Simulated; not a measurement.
# Preparing Li9S3N (Pm-3m) as a host crystal

Aim: the runs on the perfect crystal Li9S3N (Pm-3m) that a defect calculation needs first.

Method: plane-wave PAW DFT, PBEsol; relaxation of the defect-free supercell from random displacements, a test of the host's stability.

### 1. Starting point

The cell holds 156 atoms: 108 Li, 36 S and 12 N. Cell: a = 12.197 Å, b = 15.428 Å, c = 10.909 Å, α = 90.0°, β = 90.0°, γ = 108.4°.

### 2. Defect free supercell relaxed from displaced atoms

The input displaces the atoms at random before the relaxation, so that it can leave a symmetric saddle if there is one.

pristine.rattled/input.yaml

```yaml
crystal:
  lattice:
    - [10.9094560341, 5.4547280171, 0.0]
    - [-10.9094560341, 10.9094560341, 0.0]
    - [0.0, 0.0, 10.9094560341]
  atoms:
    - { symbol: Li, position: [0.0, 0.108481367, 0.391518633] }
    - { symbol: Li, position: [0.3333333333, 0.4418147003, 0.391518633] }
    - { symbol: Li, position: [0.6666666667, 0.2751480336, 0.391518633] }
    - { symbol: Li, position: [0.1446418226, 0.0361604556, 0.108481367] }
    - { symbol: Li, position: [0.4779751559, 0.369493789, 0.108481367] }
    - { symbol: Li, position: [0.8113084893, 0.2028271223, 0.108481367] }
    - { symbol: Li, position: [0.1886915107, 0.2971728777, 0.391518633] }
    - { symbol: Li, position: [0.5220248441, 0.130506211, 0.391518633] }
    - { symbol: Li, position: [0.8553581774, 0.4638395444, 0.391518633] }
    - { symbol: Li, position: [0.0, 0.391518633, 0.108481367] }
    - { symbol: Li, position: [0.3333333333, 0.2248519664, 0.108481367] }
    - { symbol: Li, position: [0.6666666667, 0.0581852997, 0.108481367] }
    - { symbol: Li, position: [0.0, 0.108481367, 0.108481367] }
    - { symbol: Li, position: [0.3333333333, 0.4418147003, 0.108481367] }
    - { symbol: Li, position: [0.6666666667, 0.2751480336, 0.108481367] }
    - { symbol: Li, position: [0.1886915107, 0.2971728777, 0.108481367] }
    - { symbol: Li, position: [0.5220248441, 0.130506211, 0.108481367] }
    - { symbol: Li, position: [0.8553581774, 0.4638395444, 0.108481367] }
    - { symbol: Li, position: [0.0, 0.25, 0.25] }
    - { symbol: Li, position: [0.3333333333, 0.0833333334, 0.25] }
    - { symbol: Li, position: [0.6666666667, 0.4166666666, 0.25] }
    - { symbol: Li, position: [0.0, 0.391518633, 0.391518633] }
    - { symbol: Li, position: [0.3333333333, 0.2248519664, 0.391518633] }
    - { symbol: Li, position: [0.6666666667, 0.0581852997, 0.391518633] }
    - { symbol: Li, position: [0.1446418226, 0.0361604556, 0.391518633] }
    - { symbol: Li, position: [0.4779751559, 0.369493789, 0.391518633] }
    - { symbol: Li, position: [0.8113084893, 0.2028271223, 0.391518633] }
    - { symbol: S, position: [0.0, 0.25, 0.0] }
    - { symbol: S, position: [0.3333333333, 0.0833333334, 0.0] }
    - { symbol: S, position: [0.6666666667, 0.4166666666, 0.0] }
    - { symbol: S, position: [0.1666666667, 0.1666666666, 0.25] }
    - { symbol: S, position: [0.5, 0.0, 0.25] }
    - { symbol: S, position: [0.8333333333, 0.3333333334, 0.25] }
    - { symbol: S, position: [0.1666666667, 0.4166666666, 0.25] }
    - { symbol: S, position: [0.5, 0.25, 0.25] }
    - { symbol: S, position: [0.8333333333, 0.0833333334, 0.25] }
    - { symbol: "N", position: [0.0, 0.0, 0.0] }
    - { symbol: "N", position: [0.3333333333, 0.3333333334, 0.0] }
    - { symbol: "N", position: [0.6666666667, 0.1666666666, 0.0] }
    - { symbol: Li, position: [0.0, 0.108481367, 0.891518633] }
    - { symbol: Li, position: [0.3333333333, 0.4418147003, 0.891518633] }
    - { symbol: Li, position: [0.6666666667, 0.2751480336, 0.891518633] }
    - { symbol: Li, position: [0.1446418226, 0.0361604556, 0.608481367] }
    - { symbol: Li, position: [0.4779751559, 0.369493789, 0.608481367] }
    - { symbol: Li, position: [0.8113084893, 0.2028271223, 0.608481367] }
    - { symbol: Li, position: [0.1886915107, 0.2971728777, 0.891518633] }
    - { symbol: Li, position: [0.5220248441, 0.130506211, 0.891518633] }
    - { symbol: Li, position: [0.8553581774, 0.4638395444, 0.891518633] }
    - { symbol: Li, position: [0.0, 0.391518633, 0.608481367] }
    - { symbol: Li, position: [0.3333333333, 0.2248519664, 0.608481367] }
    - { symbol: Li, position: [0.6666666667, 0.0581852997, 0.608481367] }
    - { symbol: Li, position: [0.0, 0.108481367, 0.608481367] }
    - { symbol: Li, position: [0.3333333333, 0.4418147003, 0.608481367] }
    - { symbol: Li, position: [0.6666666667, 0.2751480336, 0.608481367] }
    - { symbol: Li, position: [0.1886915107, 0.2971728777, 0.608481367] }
    - { symbol: Li, position: [0.5220248441, 0.130506211, 0.608481367] }
    - { symbol: Li, position: [0.8553581774, 0.4638395444, 0.608481367] }
    - { symbol: Li, position: [0.0, 0.25, 0.75] }
    - { symbol: Li, position: [0.3333333333, 0.0833333334, 0.75] }
    - { symbol: Li, position: [0.6666666667, 0.4166666666, 0.75] }
    - { symbol: Li, position: [0.0, 0.391518633, 0.891518633] }
    - { symbol: Li, position: [0.3333333333, 0.2248519664, 0.891518633] }
    - { symbol: Li, position: [0.6666666667, 0.0581852997, 0.891518633] }
    - { symbol: Li, position: [0.1446418226, 0.0361604556, 0.891518633] }
    - { symbol: Li, position: [0.4779751559, 0.369493789, 0.891518633] }
    - { symbol: Li, position: [0.8113084893, 0.2028271223, 0.891518633] }
    - { symbol: S, position: [0.0, 0.25, 0.5] }
    - { symbol: S, position: [0.3333333333, 0.0833333334, 0.5] }
    - { symbol: S, position: [0.6666666667, 0.4166666666, 0.5] }
    - { symbol: S, position: [0.1666666667, 0.1666666666, 0.75] }
    - { symbol: S, position: [0.5, 0.0, 0.75] }
    - { symbol: S, position: [0.8333333333, 0.3333333334, 0.75] }
    - { symbol: S, position: [0.1666666667, 0.4166666666, 0.75] }
    - { symbol: S, position: [0.5, 0.25, 0.75] }
    - { symbol: S, position: [0.8333333333, 0.0833333334, 0.75] }
    - { symbol: "N", position: [0.0, 0.0, 0.5] }
    - { symbol: "N", position: [0.3333333333, 0.3333333334, 0.5] }
    - { symbol: "N", position: [0.6666666667, 0.1666666666, 0.5] }
    - { symbol: Li, position: [0.0, 0.608481367, 0.391518633] }
    - { symbol: Li, position: [0.3333333333, 0.9418147003, 0.391518633] }
    - { symbol: Li, position: [0.6666666667, 0.7751480336, 0.391518633] }
    - { symbol: Li, position: [0.1446418226, 0.5361604556, 0.108481367] }
    - { symbol: Li, position: [0.4779751559, 0.869493789, 0.108481367] }
    - { symbol: Li, position: [0.8113084893, 0.7028271223, 0.108481367] }
    - { symbol: Li, position: [0.1886915107, 0.7971728777, 0.391518633] }
    - { symbol: Li, position: [0.5220248441, 0.630506211, 0.391518633] }
    - { symbol: Li, position: [0.8553581774, 0.9638395444, 0.391518633] }
    - { symbol: Li, position: [0.0, 0.891518633, 0.108481367] }
    - { symbol: Li, position: [0.3333333333, 0.7248519664, 0.108481367] }
    - { symbol: Li, position: [0.6666666667, 0.5581852997, 0.108481367] }
    - { symbol: Li, position: [0.0, 0.608481367, 0.108481367] }
    - { symbol: Li, position: [0.3333333333, 0.9418147003, 0.108481367] }
    - { symbol: Li, position: [0.6666666667, 0.7751480336, 0.108481367] }
    - { symbol: Li, position: [0.1886915107, 0.7971728777, 0.108481367] }
    - { symbol: Li, position: [0.5220248441, 0.630506211, 0.108481367] }
    - { symbol: Li, position: [0.8553581774, 0.9638395444, 0.108481367] }
    - { symbol: Li, position: [0.0, 0.75, 0.25] }
    - { symbol: Li, position: [0.3333333333, 0.5833333334, 0.25] }
    - { symbol: Li, position: [0.6666666667, 0.9166666666, 0.25] }
    - { symbol: Li, position: [0.0, 0.891518633, 0.391518633] }
    - { symbol: Li, position: [0.3333333333, 0.7248519664, 0.391518633] }
    - { symbol: Li, position: [0.6666666667, 0.5581852997, 0.391518633] }
    - { symbol: Li, position: [0.1446418226, 0.5361604556, 0.391518633] }
    - { symbol: Li, position: [0.4779751559, 0.869493789, 0.391518633] }
    - { symbol: Li, position: [0.8113084893, 0.7028271223, 0.391518633] }
    - { symbol: S, position: [0.0, 0.75, 0.0] }
    - { symbol: S, position: [0.3333333333, 0.5833333334, 0.0] }
    - { symbol: S, position: [0.6666666667, 0.9166666666, 0.0] }
    - { symbol: S, position: [0.1666666667, 0.6666666666, 0.25] }
    - { symbol: S, position: [0.5, 0.5, 0.25] }
    - { symbol: S, position: [0.8333333333, 0.8333333333, 0.25] }
    - { symbol: S, position: [0.1666666667, 0.9166666666, 0.25] }
    - { symbol: S, position: [0.5, 0.75, 0.25] }
    - { symbol: S, position: [0.8333333333, 0.5833333334, 0.25] }
    - { symbol: "N", position: [0.0, 0.5, 0.0] }
    - { symbol: "N", position: [0.3333333333, 0.8333333333, 0.0] }
    - { symbol: "N", position: [0.6666666667, 0.6666666666, 0.0] }
    - { symbol: Li, position: [0.0, 0.608481367, 0.891518633] }
    - { symbol: Li, position: [0.3333333333, 0.9418147003, 0.891518633] }
    - { symbol: Li, position: [0.6666666667, 0.7751480336, 0.891518633] }
    - { symbol: Li, position: [0.1446418226, 0.5361604556, 0.608481367] }
    - { symbol: Li, position: [0.4779751559, 0.869493789, 0.608481367] }
    - { symbol: Li, position: [0.8113084893, 0.7028271223, 0.608481367] }
    - { symbol: Li, position: [0.1886915107, 0.7971728777, 0.891518633] }
    - { symbol: Li, position: [0.5220248441, 0.630506211, 0.891518633] }
    - { symbol: Li, position: [0.8553581774, 0.9638395444, 0.891518633] }
    - { symbol: Li, position: [0.0, 0.891518633, 0.608481367] }
    - { symbol: Li, position: [0.3333333333, 0.7248519664, 0.608481367] }
    - { symbol: Li, position: [0.6666666667, 0.5581852997, 0.608481367] }
    - { symbol: Li, position: [0.0, 0.608481367, 0.608481367] }
    - { symbol: Li, position: [0.3333333333, 0.9418147003, 0.608481367] }
    - { symbol: Li, position: [0.6666666667, 0.7751480336, 0.608481367] }
    - { symbol: Li, position: [0.1886915107, 0.7971728777, 0.608481367] }
    - { symbol: Li, position: [0.5220248441, 0.630506211, 0.608481367] }
    - { symbol: Li, position: [0.8553581774, 0.9638395444, 0.608481367] }
    - { symbol: Li, position: [0.0, 0.75, 0.75] }
    - { symbol: Li, position: [0.3333333333, 0.5833333334, 0.75] }
    - { symbol: Li, position: [0.6666666667, 0.9166666666, 0.75] }
    - { symbol: Li, position: [0.0, 0.891518633, 0.891518633] }
    - { symbol: Li, position: [0.3333333333, 0.7248519664, 0.891518633] }
    - { symbol: Li, position: [0.6666666667, 0.5581852997, 0.891518633] }
    - { symbol: Li, position: [0.1446418226, 0.5361604556, 0.891518633] }
    - { symbol: Li, position: [0.4779751559, 0.869493789, 0.891518633] }
    - { symbol: Li, position: [0.8113084893, 0.7028271223, 0.891518633] }
    - { symbol: S, position: [0.0, 0.75, 0.5] }
    - { symbol: S, position: [0.3333333333, 0.5833333334, 0.5] }
    - { symbol: S, position: [0.6666666667, 0.9166666666, 0.5] }
    - { symbol: S, position: [0.1666666667, 0.6666666666, 0.75] }
    - { symbol: S, position: [0.5, 0.5, 0.75] }
    - { symbol: S, position: [0.8333333333, 0.8333333333, 0.75] }
    - { symbol: S, position: [0.1666666667, 0.9166666666, 0.75] }
    - { symbol: S, position: [0.5, 0.75, 0.75] }
    - { symbol: S, position: [0.8333333333, 0.5833333334, 0.75] }
    - { symbol: "N", position: [0.0, 0.5, 0.5] }
    - { symbol: "N", position: [0.3333333333, 0.8333333333, 0.5] }
    - { symbol: "N", position: [0.6666666667, 0.6666666666, 0.5] }
basis:
  ecutwfc: 420
  xc_grid: 2
hamiltonian:
  xc: pbesol
kpoints:
  mp_grid: { grid: [1, 1, 1] }
scf:
  occupations: { method: fermi_dirac, width: 0.01 }
  max_iter: 80
output:
  forces: true
relax:
  f_tol: 0.01
  max_steps: 120
  random_displacement: { amplitude: 0.08, seed: 57 }
checkpoint:
  write: "../pristine.rattled.run"
  compress: false
  write_wavefunctions: false
  write_every: 100000
```

Run with:

```sh
dft run input.yaml --threads 4 --pin off --max-ram 7536MiB --backend cpu --events-out ev --progress --plain --runs-dir out
```

Numbers of over 12 decimals in the logs are rounded to 6 here.

The log of the run:

```text
[... repeated set-up lines and file paths are left out, and long positions are rounded to six places ...]
Engine: dft, aarch64-unknown-linux-gnu
Pseudopotentials: kind: paw
Pseudopotential: Li, paw, valence charge 3, recommended cutoff 420 eV (normal), Li.paw
Pseudopotential: S, paw, valence charge 6, recommended cutoff 420 eV (normal), S.paw
Pseudopotential: N, paw, valence charge 5, recommended cutoff 420 eV (normal), N.paw
Functional definition: PBEsol
  exchange = pbesol_x
  correlation = pbesol_c
Crystal: 156 atoms, lattice volume = 1947.604 Å³
Basis set: ecut = 420 eV, 38115 PW (Γ), exchange–correlation on 180×216×150 points (8 copies of the dense FFT grid, shifted against one another)
Bands: 456, of which v1, the nominal top of the filled ones, is band 300 counted from 1 (299 counted from 0)
Symmetry: 1 space group operations
k-points: 1
Non-local potential: Li, projectors of the file, l = 0: 3, l = 1: 2, l = 2: 1
Non-local potential: S, projectors of the file, l = 0: 2, l = 1: 2, l = 2: 2
Non-local potential: N, projectors of the file, l = 0: 2, l = 1: 2, l = 2: 1
PAW form: soft (Blöchl's): semilocal exchange-correlation on the pseudo side does not see the compensation charge
PAW frozen core: S, regenerated for the run's functional, and the local potential with it (the file was generated under x = pbe(κ = 0.804, μ = 0.219515), c = pbe(β = 0.066725))
PAW frozen core: N, regenerated for the run's functional, and the local potential with it (the file was generated under x = pbe(κ = 0.804, μ = 0.219515), c = pbe(β = 0.066725))
PAW one-centre angular grid: Li, 110 points (default); XC on 64 Gauss nodes
PAW one-centre angular grid: S, 110 points (default); XC on 64 Gauss nodes
PAW one-centre angular grid: N, 110 points (default); XC on 64 Gauss nodes
Initial density: superposition of atomic densities (neutral atoms: chi_scale 0, normalization atom), corrected by the library's trained network
Initial wavefunctions: pseudopotential atomic-orbital guess
Functional: x = pbesol(κ = 0.804, μ = 0.123457), c = pbesol(β = 0.046)
SCF iter   1: F=—  HF=-58485.922577 eV  |F-HF|=—  |Δ(HF+E_count)|=         —  Δρ=5.58e-3  dr2=8.13e-1  ethr=1.77e-3  ⟨swp⟩=6.0  Hψ=1961  notcnv=0  defer=126
preconditioner: auto → Resta (q_TF=auto, 2.242 Å⁻¹)  ε∞=3.5  [insulator: Δε(μ)=2.139 eV  Ē_g=10.329 eV  σ=0.010 eV  W_gap=1.00  n_scr=364 (ndim 8)  ℏωp=16.5 eV  f_vac=0.000  D(μ)=0.00/eV (n_scr^D=0)  ε∞_Penn≈3.5]
SCF iter   2: F=—  HF=-58485.653041 eV  |F-HF|=—  |Δ(HF+E_count)|=   2.70e-1  Δρ=2.20e-3  dr2=1.44e-1  ethr=1.35e-4  ⟨swp⟩=2.0  Hψ=567  notcnv=0  defer=150
SCF iter   3: F=—  HF=-58485.610173 eV  |F-HF|=—  |Δ(HF+E_count)|=   4.29e-2  Δρ=4.10e-4  dr2=4.93e-3  ethr=2.40e-5  ⟨swp⟩=2.0  Hψ=503  notcnv=0  defer=150
SCF iter   4: F=—  HF=-58485.609186 eV  |F-HF|=—  |Δ(HF+E_count)|=   9.87e-4  Δρ=8.10e-5  dr2=3.15e-4  ethr=8.21e-7  ⟨swp⟩=2.0  Hψ=453  notcnv=0  defer=150
SCF iter   5: F=—  HF=-58485.608123 eV  |F-HF|=—  |Δ(HF+E_count)|=   1.06e-3  Δρ=1.70e-5  dr2=7.55e-6  ethr=5.25e-8  ⟨swp⟩=2.0  Hψ=594  notcnv=0  defer=150
SCF iter   6: F=-58485.608123 eV  HF=-58485.608123 eV  |F-HF|=1.58e-7  |Δ(HF+E_count)|=   9.28e-8  Δρ=3.08e-6  dr2=3.10e-7  ethr=4.17e-10  ⟨swp⟩=3.0  Hψ=1060  notcnv=0
SCF 1 converged in 6 iterations: F = -58485.608123 eV  dr2 = 3.10e-7
[...]
relax step   1: F+E_penalty+E_count = -58485.60812320 eV  Δ(F+E_penalty+E_count) = +0.000e0 eV  max|allowed force component| = 9.077e-1 eV/Å  Δτ_max = 0.0000 Å  (6 SCF iters, dr2 threshold 2.50e-6 eV, accepted)
[...]
relax step   2: F+E_penalty+E_count = -58487.34588886 eV  Δ(F+E_penalty+E_count) = -1.738e0 eV  max|allowed force component| = 4.501e-1 eV/Å  Δτ_max = 0.1329 Å  (6 SCF iters, dr2 threshold 5.15e-5 eV, accepted)
[...]
Σ components = -58487.819916   (vs F -58487.819916, Δ=0.00e0)
--- Forces (eV/Å), atoms counted from 1 ---
  atom   1  Li    -0.00000463     0.00056013    -0.00047708
  atom   2  Li    -0.00025525    -0.00041418     0.00022878
  atom   3  Li     0.00025900    -0.00015299     0.00002090
  atom   4  Li    -0.00033501    -0.00067479     0.00041183
  atom   5  Li    -0.00039001    -0.00044019    -0.00106556
  atom   6  Li     0.00018573    -0.00016900    -0.00087111
  atom   7  Li     0.00037041    -0.00036653    -0.00031448
  atom   8  Li    -0.00017757     0.00057261    -0.00000821
  atom   9  Li    -0.00039982    -0.00044749     0.00006092
  atom  10  Li    -0.00023877    -0.00003081    -0.00080581
  atom  11  Li     0.00019057    -0.00011735     0.00002948
  atom  12  Li    -0.00064792     0.00023302     0.00074113
  atom  13  Li    -0.00008749     0.00013372    -0.00109629
  atom  14  Li    -0.00029089    -0.00016315    -0.00002648
[...]
atom 152  S      0.00011926     0.00033427     0.00012901
  atom 153  S     -0.00015462     0.00024636    -0.00011715
  atom 154  N     -0.00022634     0.00022256     0.00009463
  atom 155  N     -0.00021593    -0.00012415    -0.00002551
  atom 156  N      0.00001835     0.00082266     0.00013255
  max |Σ_I F_I| component: 1.21e-5 eV/Å
--- Relaxed structure (5 steps of the walk, 5 accepted, 0 SCFs on fresh bases) ---
  F+E_penalty+E_count = -58487.81991568 eV   max|allowed force component| = 1.572e-3 eV/Å
  atoms:
    - { symbol: Li, position: [-0.000388, 0.108337, 0.391871] }
    - { symbol: Li, position: [0.333064, 0.441670, 0.391805] }
    - { symbol: Li, position: [0.666276, 0.274984, 0.391806] }
    - { symbol: Li, position: [0.144321, 0.036019, 0.108678] }
    - { symbol: Li, position: [0.477631, 0.369278, 0.108852] }
    - { symbol: Li, position: [0.810907, 0.202657, 0.108868] }
    - { symbol: Li, position: [0.188323, 0.297051, 0.391834] }
    - { symbol: Li, position: [0.521651, 0.130284, 0.391758] }
    - { symbol: Li, position: [0.855034, 0.463675, 0.391780] }
    - { symbol: Li, position: [-0.000364, 0.391335, 0.108808] }
    - { symbol: Li, position: [0.332924, 0.224641, 0.108698] }
    - { symbol: Li, position: [0.666319, 0.057947, 0.108610] }
    - { symbol: Li, position: [-0.000367, 0.108318, 0.108799] }
    - { symbol: Li, position: [0.333037, 0.441675, 0.108721] }
[...]
- { symbol: S, position: [-0.000376, 0.249825, 0.000348] }
    - { symbol: S, position: [0.332960, 0.083158, 0.000229] }
    - { symbol: S, position: [0.666304, 0.416490, 0.000237] }
    - { symbol: S, position: [0.166280, 0.166505, 0.250284] }
    - { symbol: S, position: [0.499659, -0.000208, 0.250209] }
    - { symbol: S, position: [0.832970, 0.333169, 0.250306] }
    - { symbol: S, position: [0.166329, 0.416524, 0.250294] }
    - { symbol: S, position: [0.499591, 0.249773, 0.250272] }
    - { symbol: S, position: [0.832957, 0.083153, 0.250253] }
    - { symbol: N, position: [-0.000380, -0.000160, 0.000226] }
    - { symbol: N, position: [0.332958, 0.333150, 0.000304] }
    - { symbol: N, position: [0.666296, 0.166478, 0.000277] }
[...]
- { symbol: S, position: [-0.000370, 0.249824, 0.500307] }
    - { symbol: S, position: [0.332959, 0.083150, 0.500219] }
    - { symbol: S, position: [0.666304, 0.416478, 0.500271] }
    - { symbol: S, position: [0.166318, 0.166480, 0.750288] }
    - { symbol: S, position: [0.499572, -0.000169, 0.750207] }
[...]
- { symbol: N, position: [-0.000380, -0.000167, 0.500239] }
    - { symbol: N, position: [0.332971, 0.333144, 0.500291] }
    - { symbol: N, position: [0.666288, 0.166481, 0.500260] }
[...]
- { symbol: N, position: [-0.000378, 0.499828, 0.000275] }
    - { symbol: N, position: [0.332963, 0.833148, 0.000205] }
    - { symbol: N, position: [0.666301, 0.666490, 0.000220] }
[...]
- { symbol: Li, position: [0.332967, 0.724632, 0.891754] }
    - { symbol: Li, position: [0.666288, 0.558010, 0.891753] }
    - { symbol: Li, position: [0.144226, 0.535950, 0.891717] }
    - { symbol: Li, position: [0.477583, 0.869304, 0.891645] }
    - { symbol: Li, position: [0.810988, 0.702657, 0.891731] }
[...]
- { symbol: S, position: [0.499575, 0.499819, 0.750283] }
    - { symbol: S, position: [0.832964, 0.833149, 0.750193] }
    - { symbol: S, position: [0.166272, 0.916476, 0.750221] }
    - { symbol: S, position: [0.499618, 0.749800, 0.750204] }
    - { symbol: S, position: [0.832970, 0.583159, 0.750263] }
    - { symbol: N, position: [-0.000372, 0.499823, 0.500285] }
    - { symbol: N, position: [0.332962, 0.833143, 0.500210] }
    - { symbol: N, position: [0.666288, 0.666462, 0.500230] }
[key lines of the parts left out:]
SCF converged after 6 iterations
Free energy (F): -58487.819916 eV
Fermi energy:    4.873533 eV
```

It took 4.9 min on 4 threads of Arm Neoverse N1, shared host; peak memory 2.7 GiB; 11 min of CPU time.

The steps of the relaxation:

```tsv
step	energy less that of the first step (eV)	largest force component (eV/Å)
1	0.0000	0.9077
2	-1.7378	0.4501
3	-2.2091	0.0139
4	-2.2091	0.0139
5	-2.2118	0.0016
```

The relaxation ends 14 meV an atom lower than the displaced start, with a largest force component of 0.0016 eV/Å.

### 3. Results

```json
{"symmetric supercell less the displaced and relaxed one": "0.000 eV"}
```

**Reading.** The energy fell by 2.212 eV from the randomly displaced start; the atoms end within 0.005 Å of the sites as typed, once the mean shift is taken out. The displaced cell ends within 0.01 eV of the symmetric one, so no lower structure shows in this supercell. All at zero temperature.

[Logs are printed without paths, hosts, clocks, repeated set-up lines and the standing remarks that a program may print on its own settings, such as how far it seeks lower states.]

[Hosts, paths, dates, database ids (printed as entryN), source tags and the programs' standing remarks are cut or masked in the printed files.]

[Runs of the host that timed out are not shown.]

[For some hosts the program warned that the k-mesh of the response run may be too coarse for force constants and the static dielectric constant; such warnings are not always shown.]
